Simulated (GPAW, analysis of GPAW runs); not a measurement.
## Reproducing a measured charge-transition level: Cr on the Ga site in GaP (GPAW)

How near does this set-up come to the measured charge-transition level? Subject: Cr on the Ga site in GaP. Set-up: PBE, plane waves 500 eV, 32-site cell, PBE lattice, k: the single point 1/4 1/4 1/4 then 2x2x2 shifted, smearing 0.5 eV, dielectric constants 9.1 and 11.1 (handbook). The model is a cell of 32 host atoms with 1 Ga taken out and 1 Cr put in. The level is the Fermi energy at which two charge states have equal formation energy, after a correction for the images of the charge.

What was measured. (0/-1) level above the valence-band top: 1.125 eV at 4.2 K, by two-step excitation of photoluminescence (optical) (quoted in “Electronic structure of transition-atom impurities in GaP”, 1985, V. A. Singh and Alex Zunger, quoting earlier work (1982)). (+1/0) level above the valence-band top: 0.5 eV, by quenching data and EPR; photocapacitance (quoted in “Electronic structure of transition-atom impurities in GaP”, 1985, V. A. Singh and Alex Zunger, quoting earlier work (1978)).

Main program and level: GPAW 26.7.0; GPAW plane-wave PAW DFT, PBE; relaxation of all atoms of a defect supercell.

## Step 1: The structure

The cell holds 32 atoms: 15 Ga, 1 Cr and 16 P. Cell: a = 9.602 Å, b = 9.602 Å, c = 9.602 Å, α = 109.5°, β = 109.5°, γ = 109.5°. It derives from GaP (space group F-43m). Nearest the centre at fractional (0.250, 0.500, 0.250): Cr7 at 0.05 Å, P22 at 2.38 Å, P28 at 2.39 Å, P23 at 2.43 Å, P19 at 2.43 Å, Ga14 at 3.87 Å, Ga10 at 3.88 Å, Ga11 at 3.88 Å. The cell carries charge +1.

The host's primitive cell comes from a first run (GPAW plane-wave PAW DFT, PBE; relaxation of cell and atoms of a defect-free cell): vectors of 3.920, 3.920 and 3.920 Å. That is 21.30 Å³ an atom, 5.2 % over the diffraction cell's volume. The supercell is built on it.

## Step 2: Relaxation, charge +1

Every later number rests on the structure around the defect, so the atoms are relaxed at the host's lattice first.

The input, run.py:

```python
import numpy as np
from ase.io import read, write
from ase.parallel import parprint, world
from gpaw import GPAW, PW
from ase.optimize import BFGS

atoms = read('POSCAR')
magmoms = np.zeros(len(atoms))
magmoms[[6]] = 2 / 1
atoms.set_initial_magnetic_moments(magmoms)
calc = GPAW(mode=PW(500),
            xc='PBE',
            kpts=[[0.25, 0.25, 0.25]],
            charge=1,
            occupations={'name': 'fermi-dirac', 'width': 0.5, 'fixmagmom': True},
            nbands=74,
            convergence={'density': 1e-05, 'forces': 0.001},
            maxiter=150,
            symmetry='off',
            txt='gpaw.txt')
atoms.calc = calc
opt = BFGS(atoms, trajectory='relax.traj', logfile='-')
done = opt.run(fmax=0.02, steps=80)
parprint('Converged:', done)
energy = atoms.get_potential_energy()
forces = atoms.get_forces()
parprint(f'Energy: {energy:.6f} eV, largest force {np.linalg.norm(forces, axis=1).max():.4f} eV/A')
calc.write('gs.gpw')
write('final.xyz', atoms)
parprint('Moments:', atoms.get_magnetic_moments().round(3))
for s in range(calc.get_number_of_spins()):
    parprint('Levels (eV), spin', s, calc.get_eigenvalues(kpt=0, spin=s)[-16:].round(3))
```

The input, POSCAR:

```
Ga Cr Ga P 
 1.0000000000000000
    -5.5437586721291598    5.5437586721291625   -5.5437586721291554
     5.5437586721291590    5.5437586721291625    5.5437586721291554
     5.5437586721291581   -5.5437586721291634   -5.5437586721291563
 Ga  Cr  Ga  P  
   6   1   9  16
Direct
 -0.0011952670847418  0.0047153529989303  0.0001383794475560
 -0.0014041506589758  0.2445749921818903  0.7452796479616355
  0.0020515279348581  0.4977329804968800  0.5037585060257475
  0.0009113892899984  0.7460930305994448  0.2458961229936980
  0.2457262414951785  0.0017295470679370  0.7478673544819761
  0.2488261223904971  0.2440011138797170  0.4980110137885541
  0.2552683500907539  0.5005245405821153  0.2497733478177551
  0.2513901544579931  0.7511700348278252  0.0059156251152345
  0.5047644299687896  0.0057709472690760  0.5021797731348773
  0.5005729851529175  0.2557772245359255  0.2524294871257886
  0.4961008130403090  0.5019591867657641  0.0011967850431250
  0.4947019582468512  0.7492716172805804  0.7457277381933655
  0.7525107303267063 -0.0035208479408412  0.2480400260198916
  0.7557558013407094  0.2540925425036483  0.0052108475274821
  0.7457609564133624  0.4961762829649112  0.7508555456571908
  0.7493462104434868  0.7445307611280274  0.4997823275384237
  0.0016162430506899 -0.0000613018028556  0.7554883874697763
 -0.0005712966391283  0.2548704860543744  0.5032401843063243
 -0.0008750608176579  0.5004689863244896  0.2549512990033085
 -0.0016371749665690  0.7438511640440073 -0.0023243489664636
  0.2497315948494094  0.0003166309836525  0.5052012791232247
  0.2464324802863245  0.2517167477621693  0.2521648350224810
  0.2485585093883777  0.4946359430154764 -0.0048307460880528
  0.2517164659534514  0.7553162860828069  0.7550800994192637
  0.4957547350343922 -0.0020383648487210  0.2517905399957495
  0.4959990256077533  0.2521835293739181  0.0003334819325418
  0.4968259789690117  0.4942808765071470  0.7493206915141747
  0.5022373009735036  0.7489076228562240  0.4959734033443167
  0.7507303104638170  0.0010256489321295  0.0057206567133168
  0.7472697740706675  0.2454498923532061  0.7511965571723010
  0.7537281129503821  0.5063260080495867  0.5037415566548028
  0.7560763458848658  0.7516687129594387  0.2534945612853186
```

Started as:

```sh
$ OMP_NUM_THREADS=1 mpirun -n 4 gpaw python run.py > stdout
```

The log of the run:

```text
__  _  _
 | _ |_)|_||  |
 |__||  | ||/\| - 26.7.0

Input parameters:
  mode=PW(ecut=500.0),
  charge=1,
  convergence={'density': 1e-05, 'forces': 0.001},
  kpts=KPoints(kpts=array([[0.25, 0.25, 0.25]])),
  maxiter=150,
  nbands=74,
  occupations=Occupations(name='fermi-dirac', width=0.5, fixmagmom=True),
  symmetry=Symmetry(point_group=False, time_reversal=False),
  xc=XC(name='PBE')

Diagonalizing LCAO Hamiltonian
Converting LCAO to pw mode

                                P
                              Ga

                                   Ga
                         P
                       Ga
                           PCr P
                   P            P
                Ga  Ga        Ga Ga
                        P             P
                     Ga            Ga
            P             P  P
                 P        Ga
              Ga            Ga Ga
                      P
[...]
P  P
[...]
Atoms  # Å, Bohr magnetons
|    | symbol |         x |         y |         z |    initial magnetic moments |
|----|--------|-----------|-----------|-----------|-----------------------------|
|  0 |     Ga |  0.033534 |  0.018747 |  0.032000 | ( 0.0000,  0.0000,  0.0000) |
|  1 |     Ga |  5.495300 | -2.783570 | -2.768002 | ( 0.0000,  0.0000,  0.0000) |
|  2 |     Ga |  5.540654 | -0.022031 | -0.044777 | ( 0.0000,  0.0000,  0.0000) |
[...]
|  6 |     Cr |  2.744324 |  2.805250 | -0.025042 | ( 0.0000,  0.0000,  2.0000) |
[...]
| 16 |      P |  4.178945 | -4.179625 | -4.197545 | ( 0.0000,  0.0000,  0.0000) |
| 17 |      P |  4.205950 | -1.380069 | -1.373735 | ( 0.0000,  0.0000,  0.0000) |
| 18 |      P |  4.192719 |  1.356240 |  1.365942 | ( 0.0000,  0.0000,  0.0000) |
[...]
Unit cell  # Å
| periodic |         x |         y |         z |  lengths |     angles |
|----------|-----------|-----------|-----------|----------|------------|
|      yes | -5.543759 |  5.543759 | -5.543759 | 9.602072 | 109.471221 |
|      yes |  5.543759 |  5.543759 |  5.543759 | 9.602072 | 109.471221 |
|      yes |  5.543759 | -5.543759 | -5.543759 | 9.602072 | 109.471221 |

Number of symmetries: 1
Symmetry operations  # r_c * U_cc + t_c -> r_c
|   | kind |            matrix            |
|---|------|------------------------------|
| 0 |  E   |  1, 0, 0,  0, 1, 0,  0, 0, 1 |

BZ-sampling:
  Number of BZ points: 1
  Number of IBZ points: 1

K-points  # in reciprocal-cell coordinates
|   |                                coordinates |     weight |
|---|--------------------------------------------|------------|
| 0 | (  0.25000000,   0.25000000,   0.25000000) | 1.00000000 |

Plane wave coefficients: 17292
[...]
| band index |      eig [eV] | occ [0-1] |      eig [eV] | occ [0-1] |
|------------|---------------|-----------|---------------|-----------|
[...]
|        ... |               |           |               |           |
[...]
|         72 |         6.633 |     0.030 |         6.636 |     0.032 |
|         73 |         6.893 |     0.018 |         6.897 |     0.019 |

Gap: 1.121 eV
Transition (v -> c):
  (s=0, k=0, n=65, [0.25, 0.25, 0.25]) -> (s=0, k=0, n=66, [0.25, 0.25, 0.25])
No difference between direct/indirect transitions

Forces  # eV/Ang
|        x |        y |        z |
|----------|----------|----------|
[...]
| -0.28946 | -0.51957 | -0.28609 |  # P   30
| -0.04669 | -0.21629 |  0.18008 |  # P   31

[...]
P
[...]
PCr P
[...]
Ga  Ga        Ga Ga
                        P             P
                     Ga            Ga
            P             P  P
                 P        Ga   P
               Ga           Ga  Ga
                      P
                    Ga
                        P  P
                         Ga

Atoms  # Å, Bohr magnetons
|    | symbol |         x |         y |         z |    initial magnetic moments |
|----|--------|-----------|-----------|-----------|-----------------------------|
[...]
|  6 |     Cr |  2.761726 |  2.786828 | -0.000397 | ( 0.0000,  0.0000,  1.9540) |
[...]
| 14 |     Ga |  2.767675 |  2.731998 | -5.546039 | ( 0.0000,  0.0000, -0.0012) |
| 15 |     Ga |  2.771461 |  5.547206 | -2.786254 | ( 0.0000,  0.0000,  0.0022) |
[...]
| 30 |      P |  1.395828 |  4.148515 | -4.189850 | ( 0.0000,  0.0000, -0.0028) |
| 31 |      P |  1.376991 |  6.935018 | -1.414908 | ( 0.0000,  0.0000, -0.0028) |

Unit cell  # Å
| periodic |         x |         y |         z |  lengths |     angles |
|----------|-----------|-----------|-----------|----------|------------|
[...]
|      yes |  5.543759 |  5.543759 |  5.543759 | 9.602072 | 109.471221 |
|      yes |  5.543759 | -5.543759 | -5.543759 | 9.602072 | 109.471221 |

Initialization done in: 1.114 s

convergence criteria:
- Maximum integral of absolute [dens]ity change: 1e-05 electrons / valence electron
- Maximum change in the atomic [forces] across last 2 cycles: 0.001 eV/Ang OR
Maximum error relative to the maximum force is below inf
- Maximum [total energy] change in last 3 cyles: 0.0005 eV / valence electron
- Maximum integral of absolute [eigenst]ate change: 4e-08 eV^2 / valence electron
maximum number of iterations: 150

SCF iterations
|iter     | |      energy | eigst |  dens |force |  magmom |
|---------|-|-------------|-------|-------|------|---------|
|iter:   1| | -152.900908 | -1.59 |       |      |  +1.9973|
|iter:   2| | -152.729766 | -2.74 | -1.77 |      |  +1.9974|
|iter:   3| | -152.701268 | -3.43 | -1.92 |      |  +1.9975|
[...]
|iter:  10| | -152.641742c| -4.82 | -3.35 |      |  +2.0001|
[... 130 further cycles ...]
|iter: 141| | -152.638057c| -7.03 | -4.82 |      |  +2.0000|
[...]
|iter: 149| | -152.638100c| -7.19 | -6.08c|      |  +2.0000|
|iter: 150| | -152.638095c| -7.24 | -5.96c|      |  +2.0000|
[key lines of the parts left out:]
Converged in 18 steps
Free energy:    -155.301572
dipole moment: (-49.715684, 60.342515, 54.476362)  # |e|*Ang
Fermi levels: 4.900, 4.931
```

The job ended after 8.8 min (4 MPI ranks of Arm Neoverse V2, shared host; peak memory 1.6 GiB).

The relaxation stopped after 2 steps with forces still over the tolerance.

No converged result was reached; the numbers in the log don't describe the system.

## Step 3: Outcome

The charge-transition level was not obtained, because the step “relaxation, charge +1” did not converge.

[Logs are printed without paths, hosts, clocks, repeated set-up lines and the standing remarks that a program may print on its own settings, such as how far it seeks lower states.]

[Hosts, paths, dates, database ids (printed as entryN), source tags and the programs' standing remarks are cut or masked in the printed files.]

[For some hosts the program warned that the k-mesh of the response run may be too coarse for force constants and the static dielectric constant; such warnings are not shown here.]
